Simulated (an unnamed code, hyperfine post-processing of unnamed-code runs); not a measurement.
# LiCoPO4: working out a paramagnetic 31P shift

A spin-polarised calculation (DFT, PBEsol+U, plane-wave PAW, default files (PAW set soft_2), collinear spin, scalar-relativistic; the unnamed code) with all Co moments parallel (S = 1.5 each) puts a spin density ρ↑ − ρ↓ of 0.3062 e/Å³, counted along the moments, at one P nucleus (4 Co through links of 91 to 99° (2), 141° (2) and 164° (1)). Take g = 2, spin-only moments and Θ = 0 K (a pure Curie law); γ/2π of 31P is 17.2515 MHz/T.

**Task.** Find the contact field, the hyperfine constant and the contact shift at 320 K and 270 K, supposing that the crystal is a paramagnet with these local moments at both.

1. A spin density ρ_s carries a moment density μB ρ_s, and the contact field is B_c = (2μ₀/3) μB ρ_s. For 1 e/Å³ that is 7.769 T, so B_c = 2.379 T.

2. With H = A S·I summed over the ions, A = γB_c/(2πS) = 17.2515 × 2.379 / 1.5 = 27.4 MHz.

3. In a field B0 the paramagnet reaches only a fraction of saturation, M/M_sat = g μB (S + 1) B0 / [3 k_B (T − Θ)]. At 320 K this is 3.4985e-03 per tesla, or 4.09 % at 11.7 T.

4. The shift is that fraction of B_c over B0, so B0 drops out: δ = 2.379 × 3.4985e-03 × 10⁶ = 8320 ppm at 320 K.

5. At 270 K it scales by (320 − Θ)/(270 − Θ) = 1.185, to 9860 ppm.

6. The sign says that the spin at the nucleus is parallel to the Co moments, as where half-filled orbitals delocalise onto the site. Over this level and the 2 others of the session's ladder with the same moment and an open gap (any hybrids aside), the field runs from 2.38 to 2.45 T. Orbital and pseudocontact parts are not included.

Measured cost: 84 s on 8 threads of Arm Neoverse V1, shared host (unnamed code, SCF and fields at the nuclei, PBEsol+U, spin-polarised, LiCoPO4, 28 atoms, k-mesh 5×5×2, cutoff 420 eV).

[Hosts, paths, dates, database ids (printed as entryN), source tags and the programs' standing remarks are cut or masked in the printed files.]
